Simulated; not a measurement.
## The substitutional impurity Tl_Mg in MgO (Fm-3m) at charge 0

How does the lattice of MgO (Fm-3m) respond to Tl_Mg at charge 0, and which states lie at the filling edge? The model is a cell of 54 host atoms with 1 Mg taken out and 1 Tl put in.

Main program and level: unnamed code; plane-wave PAW DFT, r2SCAN; relaxation and single points of a defect supercell.

## 1. The structure

The cell holds 54 atoms: 26 Mg, 27 O and 1 Tl. Its edges and angles: a = 8.925 Å, b = 8.925 Å, c = 8.925 Å, α = 60.0°, β = 60.0°, γ = 60.0°. It derives from MgO (space group Fm-3m). Nearest the centre at fractional (0.667, 0.667, 0.333): Tl51 at 0.00 Å, O28 at 2.10 Å, O44 at 2.10 Å, O32 at 2.10 Å, O34 at 2.10 Å, O46 at 2.10 Å, O50 at 2.10 Å, Mg9 at 2.98 Å.

As a file:

```xyz
54
Lattice="0.0000 6.3112 6.3112 6.3112 0.0000 6.3112 6.3112 6.3112 0.0000" Properties=species:S:1:pos:R:3 pbc="T T T"
Mg    0.0000    0.0000    0.0000
O     2.1037    2.1037    2.1037
Mg    2.1037    2.1037    0.0000
O     4.2075    4.2075    2.1037
Mg    4.2075    4.2075    0.0000
O     6.3112    6.3112    2.1037
Mg    2.1037    0.0000    2.1037
O     4.2075    2.1037    4.2075
Mg    4.2075    2.1037    2.1037
O     6.3112    4.2075    4.2075
Mg    6.3112    4.2075    2.1037
O     8.4150    6.3112    4.2075
Mg    4.2075    0.0000    4.2075
O     6.3112    2.1037    6.3112
Mg    6.3112    2.1037    4.2075
O     8.4150    4.2075    6.3112
Mg    8.4150    4.2075    4.2075
O    10.5187    6.3112    6.3112
Mg    0.0000    2.1037    2.1037
O     2.1037    4.2075    4.2075
Mg    2.1037    4.2075    2.1037
O     4.2075    6.3112    4.2075
Mg    4.2075    6.3112    2.1037
O     6.3112    8.4150    4.2075
Mg    2.1037    2.1037    4.2075
O     4.2075    4.2075    6.3112
Mg    4.2075    4.2075    4.2075
O     6.3112    6.3112    6.3112
Mg    6.3112    6.3112    4.2075
O     8.4150    8.4150    6.3112
Mg    4.2075    2.1037    6.3112
O     6.3112    4.2075    8.4150
Mg    6.3112    4.2075    6.3112
O     8.4150    6.3112    8.4150
Mg    8.4150    6.3112    6.3112
O    10.5187    8.4150    8.4150
Mg    0.0000    4.2075    4.2075
O     2.1037    6.3112    6.3112
Mg    2.1037    6.3112    4.2075
O     4.2075    8.4150    6.3112
Mg    4.2075    8.4150    4.2075
O     6.3112   10.5187    6.3112
Mg    2.1037    4.2075    6.3112
O     4.2075    6.3112    8.4150
Mg    4.2075    6.3112    6.3112
O     6.3112    8.4150    8.4150
Mg    6.3112    8.4150    6.3112
O     8.4150   10.5187    8.4150
Mg    4.2075    4.2075    8.4150
O     6.3112    6.3112   10.5187
Tl    6.3112    6.3112    8.4150
O     8.4150    8.4150   10.5187
Mg    8.4150    8.4150    8.4150
O    10.5187   10.5187   10.5187
```

The host's dielectric constants go in as inputs: 3.24 for the electrons alone, 10.37 with the ions, from a response run on this crystal (DFPT, PBEsol) at that run's own cell.

The cell's shortest repeat is 8.9 Å.

The total moment is held at 1 μB.

## 2. Geometry, r2SCAN

Random displacements of about 0.05 Å break the site symmetry at the start, so that the relaxation can reach a distorted minimum if there is one. Forces are taken at one point at (¼, ¼, ¼). The electron count is odd, so at least one spin is unpaired; this run locks the moment at 1 μB.

The input, q0_M1.relax/input.yaml:

```yaml
crystal:
  lattice:
    - [0.0, 2.10374764, 2.10374764]
    - [2.10374764, 0.0, 2.10374764]
    - [2.10374764, 2.10374764, 0.0]
  atoms:
    - { symbol: Mg, position: [0.0, 0.0, 0.0] }
    - { symbol: O, position: [0.5, 0.5, 0.5] }
  supercell: [3, 3, 3]
  defects: [{ substitution: { at: 50, symbol: Tl } }]
basis:
  ecutwfc: 500
  xc_grid: 2
hamiltonian:
  xc: r2scan
  pseudopotentials: { kind: paw, paw: { folder: soft_1 } }
kpoints:
  mp_grid: { grid: [1, 1, 1], shift: [0.25, 0.25, 0.25] }
magnetization:
  spin_polarized: true
  initial_magnetization: 1
  spin_locking: { lock_magnetization: hard }
scf:
  occupations: { method: fixed }
  max_iter: 60
output:
  forces: true
  charged_corrections: { epsilon: 3.24, static_epsilon: 10.37 }
relax:
  f_tol: 0.02
  max_steps: 80
  random_displacement: { amplitude: 0.05, seed: 1860 }
checkpoint:
  write: "../q0_M1.relax.run"
  compress: false
  write_wavefunctions: true
  write_every: 100000
```

On the command line:

```console
dft run input.yaml --threads 4 --pin off --max-ram 7536MiB --backend cpu --events-out ev --progress --plain --runs-dir out
```

Numbers of over 12 decimals in the logs are rounded to 6 here.

Log:

```text
[... repeated set-up lines and file paths are left out, and long positions are rounded to six places ...]
Warning: This run holds its total moment fixed (magnetization.spin_locking.lock_magnetization: hard) and mixes its density by anderson or broyden (scf.mixing.algorithm, typed or taken by auto). [...]
Engine: dft, aarch64-unknown-linux-gnu
Pseudopotentials: kind: paw
Pseudopotential: Mg, paw, valence charge 10, recommended cutoff 500 eV (meta_gga), soft_1/Mg.paw
Pseudopotential: O, paw, valence charge 6, recommended cutoff 500 eV (meta_gga), soft_1/O.paw
Pseudopotential: Tl, paw, valence charge 13, recommended cutoff 500 eV (meta_gga), soft_1/Tl.paw
Functional definition: r2SCAN
  parameter k0 = 0.174
  parameter k1 = 0.065
  parameter a1 = 4.9479
  exchange = r2scan_x(k0 = k0, k1 = k1, a1 = a1)
  correlation = r2scan_c
Crystal: 54 atoms, lattice volume = 502.776 Å³
Basis set: ecut = 500 eV, 12675 PW (Γ), exchange–correlation on 144×144×144 points (8 copies of the dense FFT grid, shifted against one another)
Bands: 272, of which v1, the nominal top of the filled ones, is band 218 counted from 1 (217 counted from 0)
Symmetry: 1 space group operations
k-points: 1
Non-local potential: Mg, projectors of the file, l = 0: 3, l = 1: 2, l = 2: 1
Non-local potential: O, projectors of the file, l = 0: 2, l = 1: 2, l = 2: 1
Non-local potential: Tl, projectors of the file, l = 0: 2, l = 1: 2, l = 2: 2, l = 3: 1
PAW form: soft (Blöchl's): semilocal exchange-correlation on the pseudo side does not see the compensation charge
PAW frozen core: Mg, regenerated for the run's functional (the file was generated under x = pbe(κ = 0.804, μ = 0.219515), c = pbe(β = 0.066725))
PAW frozen core: O, regenerated for the run's functional (the file was generated under x = pbe(κ = 0.804, μ = 0.219515), c = pbe(β = 0.066725))
PAW frozen core: Tl, regenerated for the run's functional (the file was generated under x = pbe(κ = 0.804, μ = 0.219515), c = pbe(β = 0.066725))
PAW one-centre angular grid: Mg, 302 points (default); XC on 224 Gauss nodes
PAW one-centre angular grid: O, 302 points (default); XC on 160 Gauss nodes
PAW one-centre angular grid: Tl, 590 points (default); XC on 160 Gauss nodes
Initial density: superposition of atomic densities (chi_scale 0.1, normalization cell, long waves kept (reshape's long-wave potential 0.10 eV rms))
Starting moments: Σ|m| = 1 μB on 54 of 54 sites
Initial wavefunctions: pseudopotential atomic-orbital guess
Functional: x = r2scan, c = r2scan; τ floored in thin density (d = 2e-4 eV/Å³)
SCF iter   1: F=—  HF=-76965.788112 eV  |F-HF|=—  |Δ(HF+E_count)|=         —  Δρ=4.11e-2 (↑3.74e-2 ↓4.11e-2)  dr2=1.67e1  dr2_τ=5.07e-1  dr2_m=4.45e-2  M=1.000 μB ∫|m|=1.010 μB  β_m=1.20  ethr=3.10e-3  ⟨swp⟩=5.0  Hψ=1572  notcnv=0  defer=98
preconditioner: auto → Resta (q_TF=auto, 2.663 Å⁻¹)  ε∞=3.1  [insulator: Δε(μ)=1.835 eV  Ē_g=17.303 eV  n_scr=168 (ndim 8)  ℏωp=25.0 eV  f_vac=0.000  ε∞_Penn≈3.1]
spin=Collinear: Resta preconditioning applied to the charge; magnetization (m = ρ↑ − ρ↓) channel mixes plain (no charge-response kernel on spin).
SCF iter   2: F=—  HF=-76971.617618 eV  |F-HF|=—  |Δ(HF+E_count)|=    5.83e0  Δρ=2.78e-2 (↑2.78e-2 ↓2.72e-2)  dr2=8.80e0  dr2_τ=8.15e-2  dr2_m=1.75e-3  M=1.000 μB ∫|m|=1.074 μB  β_m=1.20  ethr=3.10e-3  ⟨swp⟩=3.0  Hψ=988  notcnv=0  defer=102  κ⁻¹=1.0e0(r=1)
SCF iter   3: F=—  HF=-76975.422644 eV  |F-HF|=—  |Δ(HF+E_count)|=    3.81e0  Δρ=9.25e-3 (↑8.54e-3 ↓9.25e-3)  dr2=9.98e-1  dr2_τ=2.06e-2  dr2_m=4.42e-3  M=1.000 μB ∫|m|=1.101 μB  β_m=1.20  ethr=2.02e-3  ⟨swp⟩=2.0  Hψ=848  notcnv=0  defer=98  κ⁻¹=1.0e-1(r=2)
SCF iter   4: F=—  HF=-76976.360455 eV  |F-HF|=—  |Δ(HF+E_count)|=   9.38e-1  Δρ=4.43e-3 (↑4.20e-3 ↓4.43e-3)  dr2=1.50e-1  dr2_τ=3.43e-3  dr2_m=7.89e-4  M=1.000 μB ∫|m|=1.090 μB  β_m=1.20  ethr=2.29e-4  ⟨swp⟩=3.0  Hψ=930  notcnv=0  defer=105  κ⁻¹=6.9e-3(r=3)
SCF iter   5: F=—  HF=-76976.435916 eV  |F-HF|=—  |Δ(HF+E_count)|=   7.55e-2  Δρ=1.66e-3 (↑1.66e-3 ↓1.37e-3)  dr2=2.07e-2  dr2_τ=3.69e-4  dr2_m=1.37e-3  M=1.000 μB ∫|m|=1.083 μB  β_m=1.20  ethr=3.45e-5  ⟨swp⟩=2.5  Hψ=893  notcnv=0  defer=105  κ⁻¹=3.1e-3(r=4)
SCF iter   6: F=—  HF=-76976.453625 eV  |F-HF|=—  |Δ(HF+E_count)|=   1.77e-2  Δρ=5.06e-4 (↑5.06e-4 ↓4.96e-4)  dr2=2.79e-3  dr2_τ=6.64e-5  dr2_m=1.89e-5  M=1.000 μB ∫|m|=1.085 μB  β_m=1.20  ethr=4.76e-6  ⟨swp⟩=2.0  Hψ=957  notcnv=0  defer=105  κ⁻¹=2.0e-4(r=5)
SCF iter   7: F=—  HF=-76976.458024 eV  |F-HF|=—  |Δ(HF+E_count)|=   4.40e-3  Δρ=2.86e-4 (↑2.79e-4 ↓2.86e-4)  dr2=6.59e-4  dr2_τ=2.17e-5  dr2_m=9.38e-6  M=1.000 μB ∫|m|=1.087 μB  β_m=1.20  ethr=6.41e-7  ⟨swp⟩=3.0  Hψ=892  notcnv=0  defer=105  κ⁻¹=6.5e-5(r=6)
SCF iter   8: F=—  HF=-76976.459660 eV  |F-HF|=—  |Δ(HF+E_count)|=   1.64e-3  Δρ=1.16e-4 (↑1.16e-4 ↓1.14e-4)  dr2=1.05e-4  dr2_τ=3.93e-6  dr2_m=1.92e-7  M=1.000 μB ∫|m|=1.086 μB  β_m=1.20  ethr=1.52e-7  ⟨swp⟩=2.0  Hψ=888  notcnv=0  defer=105  κ⁻¹=7.1e-6(r=7)
SCF iter   9: F=—  HF=-76976.459881 eV  |F-HF|=—  |Δ(HF+E_count)|=   2.20e-4  Δρ=3.91e-5 (↑3.91e-5 ↓3.84e-5)  dr2=1.57e-5  dr2_τ=3.74e-7  dr2_m=8.85e-8  M=1.000 μB ∫|m|=1.086 μB  β_m=1.20  ethr=2.41e-8  ⟨swp⟩=2.0  Hψ=888  notcnv=0  defer=105  κ⁻¹=1.5e-6(r=8)
SCF iter  10: F=-76976.459909 eV  HF=-76976.459904 eV  |F-HF|=4.95e-6  |Δ(HF+E_count)|=   2.28e-5  Δρ=1.92e-5 (↑1.92e-5 ↓1.88e-5)  dr2=4.18e-6  dr2_τ=6.85e-8  dr2_m=1.42e-8  M=1.000 μB ∫|m|=1.086 μB  ethr=2.30e-9  ⟨swp⟩=3.0  Hψ=1422  notcnv=0
SCF 1 converged in 10 iterations: F = -76976.459909 eV  dr2 = 4.18e-6
  greatest PAW one-centre occupation: 1.000 electrons in one spin orbital (limit 2), on the Mg atom at site 18 (counted from 0), in its partial waves of l = 0
relax step   1: F+E_penalty+E_count = -76976.45990860 eV  Δ(F+E_penalty+E_count) = +0.000e0 eV  max|allowed force component| = 4.996e0 eV/Å  Δτ_max = 0.0000 Å  (10 SCF iters, dr2 threshold 1.00e-5 eV, accepted)
[... the SCF cycles and remarks between the steps are left out from here to the last step ...]
relax step   2: F+E_penalty+E_count = -76979.00796292 eV  Δ(F+E_penalty+E_count) = -2.548e0 eV  max|allowed force component| = 1.690e0 eV/Å  Δτ_max = 0.1644 Å  (7 SCF iters, dr2 threshold 1.00e-4 eV, accepted)
relax step   3: F+E_penalty+E_count = -76979.51992892 eV  Δ(F+E_penalty+E_count) = -5.120e-1 eV  max|allowed force component| = 2.542e-1 eV/Å  Δτ_max = 0.0931 Å  (7 SCF iters, dr2 threshold 1.00e-4 eV, accepted)
relax step   4: F+E_penalty+E_count = -76979.53246276 eV  Δ(F+E_penalty+E_count) = -1.253e-2 eV  max|allowed force component| = 6.045e-2 eV/Å  Δτ_max = 0.0166 Å  (6 SCF iters, dr2 threshold 4.04e-6 eV, accepted)
relax step   5: F+E_penalty+E_count = -76979.53295750 eV  Δ(F+E_penalty+E_count) = -4.947e-4 eV  max|allowed force component| = 4.797e-2 eV/Å  Δτ_max = 0.0123 Å  (8 SCF iters, accepted)
SCF iter   1: F=—  HF=-76979.533140 eV  |F-HF|=—  |Δ(HF+E_count)|=         —  Δρ=1.85e-4 (↑1.68e-4 ↓1.85e-4)  dr2=3.62e-4  dr2_τ=2.17e-3  dr2_m=2.07e-5  M=1.000 μB ∫|m|=1.165 μB  β_m=1.20  ethr=8.04e-7  ⟨swp⟩=4.5  Hψ=978  notcnv=0  defer=105
SCF iter   2: F=—  HF=-76979.532852 eV  |F-HF|=—  |Δ(HF+E_count)|=   2.88e-4  Δρ=1.20e-4 (↑1.17e-4 ↓1.20e-4)  dr2=2.12e-4  dr2_τ=4.42e-6  dr2_m=8.16e-8  M=1.000 μB ∫|m|=1.165 μB  β_m=1.20  ethr=8.33e-8  ⟨swp⟩=2.0  Hψ=813  notcnv=0  defer=105  κ⁻¹=1.0e0(r=1)
SCF iter   3: F=—  HF=-76979.532855 eV  |F-HF|=—  |Δ(HF+E_count)|=   2.72e-6  Δρ=7.31e-5 (↑7.31e-5 ↓7.23e-5)  dr2=7.99e-5  dr2_τ=1.68e-6  dr2_m=4.32e-8  M=1.000 μB ∫|m|=1.165 μB  β_m=1.20  ethr=4.88e-8  ⟨swp⟩=2.0  Hψ=527  notcnv=0  defer=100  κ⁻¹=1.5e-2(r=2)
SCF iter   4: F=—  HF=-76979.533440 eV  |F-HF|=—  |Δ(HF+E_count)|=   5.85e-4  Δρ=1.48e-5 (↑1.46e-5 ↓1.48e-5)  dr2=2.35e-6  dr2_τ=4.50e-8  dr2_m=2.51e-8  M=1.000 μB ∫|m|=1.165 μB  β_m=1.20  ethr=1.84e-8  ⟨swp⟩=2.0  Hψ=666  notcnv=0  defer=100  κ⁻¹=3.2e-4(r=3)
SCF iter   5: F=—  HF=-76979.533441 eV  |F-HF|=—  |Δ(HF+E_count)|=   1.14e-6  Δρ=9.62e-6 (↑9.62e-6 ↓9.37e-6)  dr2=9.13e-7  dr2_τ=2.05e-8  dr2_m=4.35e-9  M=1.000 μB ∫|m|=1.165 μB  β_m=1.20  ethr=5.41e-10  ⟨swp⟩=2.5  Hψ=744  notcnv=0  defer=100  κ⁻¹=1.6e-4(r=4)
SCF iter   6: F=—  HF=-76979.533442 eV  |F-HF|=—  |Δ(HF+E_count)|=   4.78e-7  Δρ=3.79e-6 (↑3.48e-6 ↓3.79e-6)  dr2=1.38e-7  dr2_τ=3.75e-9  dr2_m=1.48e-9  M=1.000 μB ∫|m|=1.165 μB  β_m=1.20  ethr=2.10e-10  ⟨swp⟩=2.0  Hψ=661  notcnv=0  defer=100  κ⁻¹=2.6e-5(r=5)
SCF iter   7: F=-76979.533442 eV  HF=-76979.533442 eV  |F-HF|=1.84e-8  |Δ(HF+E_count)|=   7.78e-8  Δρ=1.24e-6 (↑1.24e-6 ↓1.23e-6)  dr2=1.69e-8  dr2_τ=6.32e-10  dr2_m=4.04e-10  M=1.000 μB ∫|m|=1.165 μB  ethr=2.30e-11  ⟨swp⟩=3.0  Hψ=1422  notcnv=0
SCF 6 converged in 7 iterations: F = -76979.533442 eV  dr2 = 1.69e-8
relax step   6: F+E_penalty+E_count = -76979.53344204 eV  Δ(F+E_penalty+E_count) = -4.845e-4 eV  max|allowed force component| = 1.398e-2 eV/Å  Δτ_max = 0.0073 Å  (7 SCF iters, accepted)
NSCF: frozen V_eff on 1 k-points
the band table was solved once a step of the walk had ended and its energy, with any forces and stress, was formed, with the checks that follow a solve (2278 applications of the Hamiltonian). They found nothing against the state; [...]
iter 1 solved again at ethr=3.89e-12 eV; its pass at ethr=3.10e-3 eV (dr2=1.69e-8 eV) is discarded
SCF iter   1: F=—  HF=-76979.533442 eV  |F-HF|=—  |Δ(HF+E_count)|=         —  Δρ=1.24e-6 (↑1.24e-6 ↓1.23e-6)  dr2=1.69e-8  dr2_τ=6.32e-10  dr2_m=4.04e-10  M=1.000 μB ∫|m|=1.165 μB  β_m=1.20  ethr=3.89e-12  ⟨swp⟩=1.0  Hψ=1510  notcnv=0
SCF iter   2: F=-76979.533442 eV  HF=-76979.533442 eV  |F-HF|=1.04e-8  |Δ(HF+E_count)|=   1.01e-8  Δρ=9.05e-7 (↑8.99e-7 ↓9.05e-7)  dr2=9.94e-9  dr2_τ=2.61e-10  dr2_m=1.78e-11  M=1.000 μB ∫|m|=1.165 μB  ethr=3.88e-12  ⟨swp⟩=2.0  Hψ=987  notcnv=0
SCF 7 converged in 2 iterations: F = -76979.533442 eV  dr2 = 9.94e-9
NSCF: frozen V_eff on 1 k-points
the band table was solved once a step of the walk had ended and its energy, with any forces and stress, was formed, with the checks that follow a solve (1581 applications of the Hamiltonian). They found nothing against the state; [...]
SCF converged after 2 iterations
Stability not checked: this state was not tested for a lower state beside it, because the mixer in use, unlike msr1, does not test its closes by its own steps (another_mixer; see scf.mixing.algorithm and scf.lower_state_search)
Magnetization: 1.0000 μB (218.0000 up, 217.0000 down)
Absolute magnetization: 1.1367 μB (∫|ρ↑−ρ↓|, with the PAW one-centre terms)
Spin contamination: 0.0020 ħ² per cell (⟨S²⟩ above its minimum at these occupations)
Per-site moments (μB) at R_I (Å): [(0.0027934, 0.805998), (0.000564513, 0.858378), (0.000106275, 0.865906), [... 51 left out ...]
Free energy (F): -76979.533442 eV
Harris-Foulkes:  -76979.533442 eV  (|F-HF|=1.04e-8)
Internal energy: -76979.533442 eV  (E = F + TS)
E sigma→0 (E₀):  -76979.533442 eV
Fermi energy:    11.511106 (↑ 11.511106, ↓ 8.229132) eV
--- Per-component energies (eV) ---
  E_band       = -7936.512777
  E_kinetic    = 6819.295058
  E_local      = -44665.527764  (includes V_loc(G=0)·N_el)
  E_nonlocal   = 6787.106281
  E_hartree    = 14895.001650
  E_xc         = -2816.023903
  E_vxc        = -3939.654316  (∫ρ·V_xc dr)
  E_paw        = -22582.405475  (= ΣΔE_a)
  E_vpaw       = -2979.398751  (= ΣTr[D̂ρ^β])
  E_aug_tail   = 0.007228  (compensation charges beyond the density's cutoff)
  E_vtau       = 251.655957  (kinetic-family band-sum trace: ∫τ·v_τ [+ j·A + Jᵃ·Aᵃ] dr)
  E_ewald      = -35416.482249
  E_core_change = -0.504267  (= ΣΔE_core)
  E_smearing   = -0.000000  (= −TS)
  E_closure    = 0.000000  (closes the sum)
  Σ components = -76979.533442   (vs F -76979.533442, Δ=0.00e0)
--- Forces (eV/Å), atoms counted from 1 ---
  atom   1  Mg     0.00462404     0.00015836    -0.00009194
  atom   2  O      0.00052110    -0.00024530     0.00387278
  [... 25 atoms left out ...]
  atom  28  O      0.01428168    -0.00111734    -0.00177901
  [... 3 atoms left out ...]
  atom  32  O      0.00146407    -0.00103033    -0.00027250
  [... 1 atom left out ...]
  atom  34  O      0.00178243     0.00010963    -0.01287064
  atom  35  Mg    -0.00179840     0.00000182     0.00347324
  [... 8 atoms left out ...]
  atom  44  O     -0.00127442    -0.00005288     0.01409474
  [... 1 atom left out ...]
  atom  46  O     -0.00005706     0.00139337     0.00056055
  atom  47  Mg    -0.00083756     0.00000956     0.00065891
  [... 2 atoms left out ...]
  atom  50  O     -0.01296420     0.00064874     0.00138428
  atom  51  Tl     0.00001151    -0.00051791    -0.00000871
  [... 1 atom left out ...]
  atom  53  Mg     0.00024079    -0.00063754     0.00118201
  [... 1 atom left out ...]
  max |Σ_I F_I| component: 2.09e-2 eV/Å
--- Band table (eV) ---
  k-point 0 ↑: bands = ["-66.8710", "-66.8690", "-66.8661", "-66.8649", [... 264 left out ...] "21.6736", "21.8341", "21.9189", "21.9473"]
  k-point 0 ↓: bands = ["-66.8711", "-66.8691", "-66.8662", "-66.8650", [... 264 left out ...] "21.6930", "21.8579", "21.9483", "21.9823"]
--- Relaxed structure (6 steps of the walk, 6 accepted, 0 SCFs on fresh bases) ---
  F+E_penalty+E_count = -76979.53344204 eV   max|allowed force component| = 1.398e-2 eV/Å
  atoms:
    - { symbol: Mg, position: [0.002530, 0.003584, -0.002688] }
    - { symbol: O, position: [0.166272, 0.167284, 0.166735] }
    [... 25 atoms left out ...]
    - { symbol: O, position: [0.484958, 0.485724, 0.514283] }
    [... 3 atoms left out ...]
    - { symbol: O, position: [0.484847, 0.848157, 0.152071] }
    [... 1 atom left out ...]
    - { symbol: O, position: [0.485555, 0.848875, 0.514886] }
    - { symbol: Mg, position: [0.329176, 0.667296, 0.670658] }
    [... 8 atoms left out ...]
    - { symbol: O, position: [0.847027, 0.485728, 0.152196] }
    [... 1 atom left out ...]
    - { symbol: O, position: [0.847745, 0.486458, 0.515013] }
    - { symbol: Mg, position: [0.666294, 0.330164, 0.670678] }
    [... 2 atoms left out ...]
    - { symbol: O, position: [0.847630, 0.848890, 0.152804] }
    - { symbol: Tl, position: [0.666304, 0.667299, 0.333541] }
    [... 1 atom left out ...]
    - { symbol: Mg, position: [0.666408, 0.667408, 0.670645] }
    [... 1 atom left out ...]
```

Wall time 2.7 min (4 threads of Arm Neoverse V1, shared host); peak memory 2.5 GiB.

Step by step:

| step | energy less that of the first step (eV) | largest force component (eV/Å) |
| --- | --- | --- |
| 1 | 0.0000 | 4.9961 |
| 2 | -2.5481 | 1.6897 |
| 3 | -3.0600 | 0.2542 |
| 4 | -3.0726 | 0.0604 |
| 5 | -3.0730 | 0.0480 |
| 6 | -3.0735 | 0.0140 |

The atoms that moved most (Å, from the sites as typed, ahead of the random displacement, the mean shift of all atoms taken out):

| atom | dx | dy | dz | length |
| --- | --- | --- | --- | --- |
| O44 | -0.187 | -0.004 | -0.005 | 0.187 |
| O28 | -0.005 | -0.004 | -0.187 | 0.187 |
| O46 | 0.004 | 0.187 | 0.004 | 0.187 |
| O50 | 0.005 | 0.004 | 0.187 | 0.187 |
| O32 | -0.004 | -0.187 | -0.004 | 0.187 |
| O34 | 0.187 | 0.004 | 0.005 | 0.187 |
| Mg7 | -0.037 | 0.000 | 0.000 | 0.037 |
| Mg11 | 0.000 | 0.037 | 0.000 | 0.037 |

The largest force component ends at 0.0140 eV/Å, within the tolerance of 0.02 eV/Å. The energy fell by 3.07 eV, counted from the randomly displaced start.

Neighbours of Tl51 at the end:

| atom | distance (Å) |
| --- | --- |
| O46 | 2.290 |
| O44 | 2.290 |
| O50 | 2.290 |
| O28 | 2.290 |
| O34 | 2.290 |
| O32 | 2.291 |
| Mg13 | 3.009 |
| Mg35 | 3.009 |
| Mg9 | 3.009 |
| Mg47 | 3.009 |
| Mg37 | 3.009 |
| Mg21 | 3.009 |
| Mg15 | 3.010 |
| Mg53 | 3.010 |
| Mg49 | 3.010 |
| Mg33 | 3.010 |

(Continued in part 2 of 2.)

[Logs are printed without paths, hosts, clocks, repeated set-up lines and the standing remarks that a program may print on its own settings, such as how far it seeks lower states.]

[Hosts, paths, dates, database ids (printed as entryN), source tags and the programs' standing remarks are cut or masked in the printed files.]

[A defect's name tells the site on which it was built; relaxed atoms can leave that site.]

[For some hosts the program warned that the k-mesh of the response run may be too coarse for force constants and the static dielectric constant; such warnings are not shown here.]
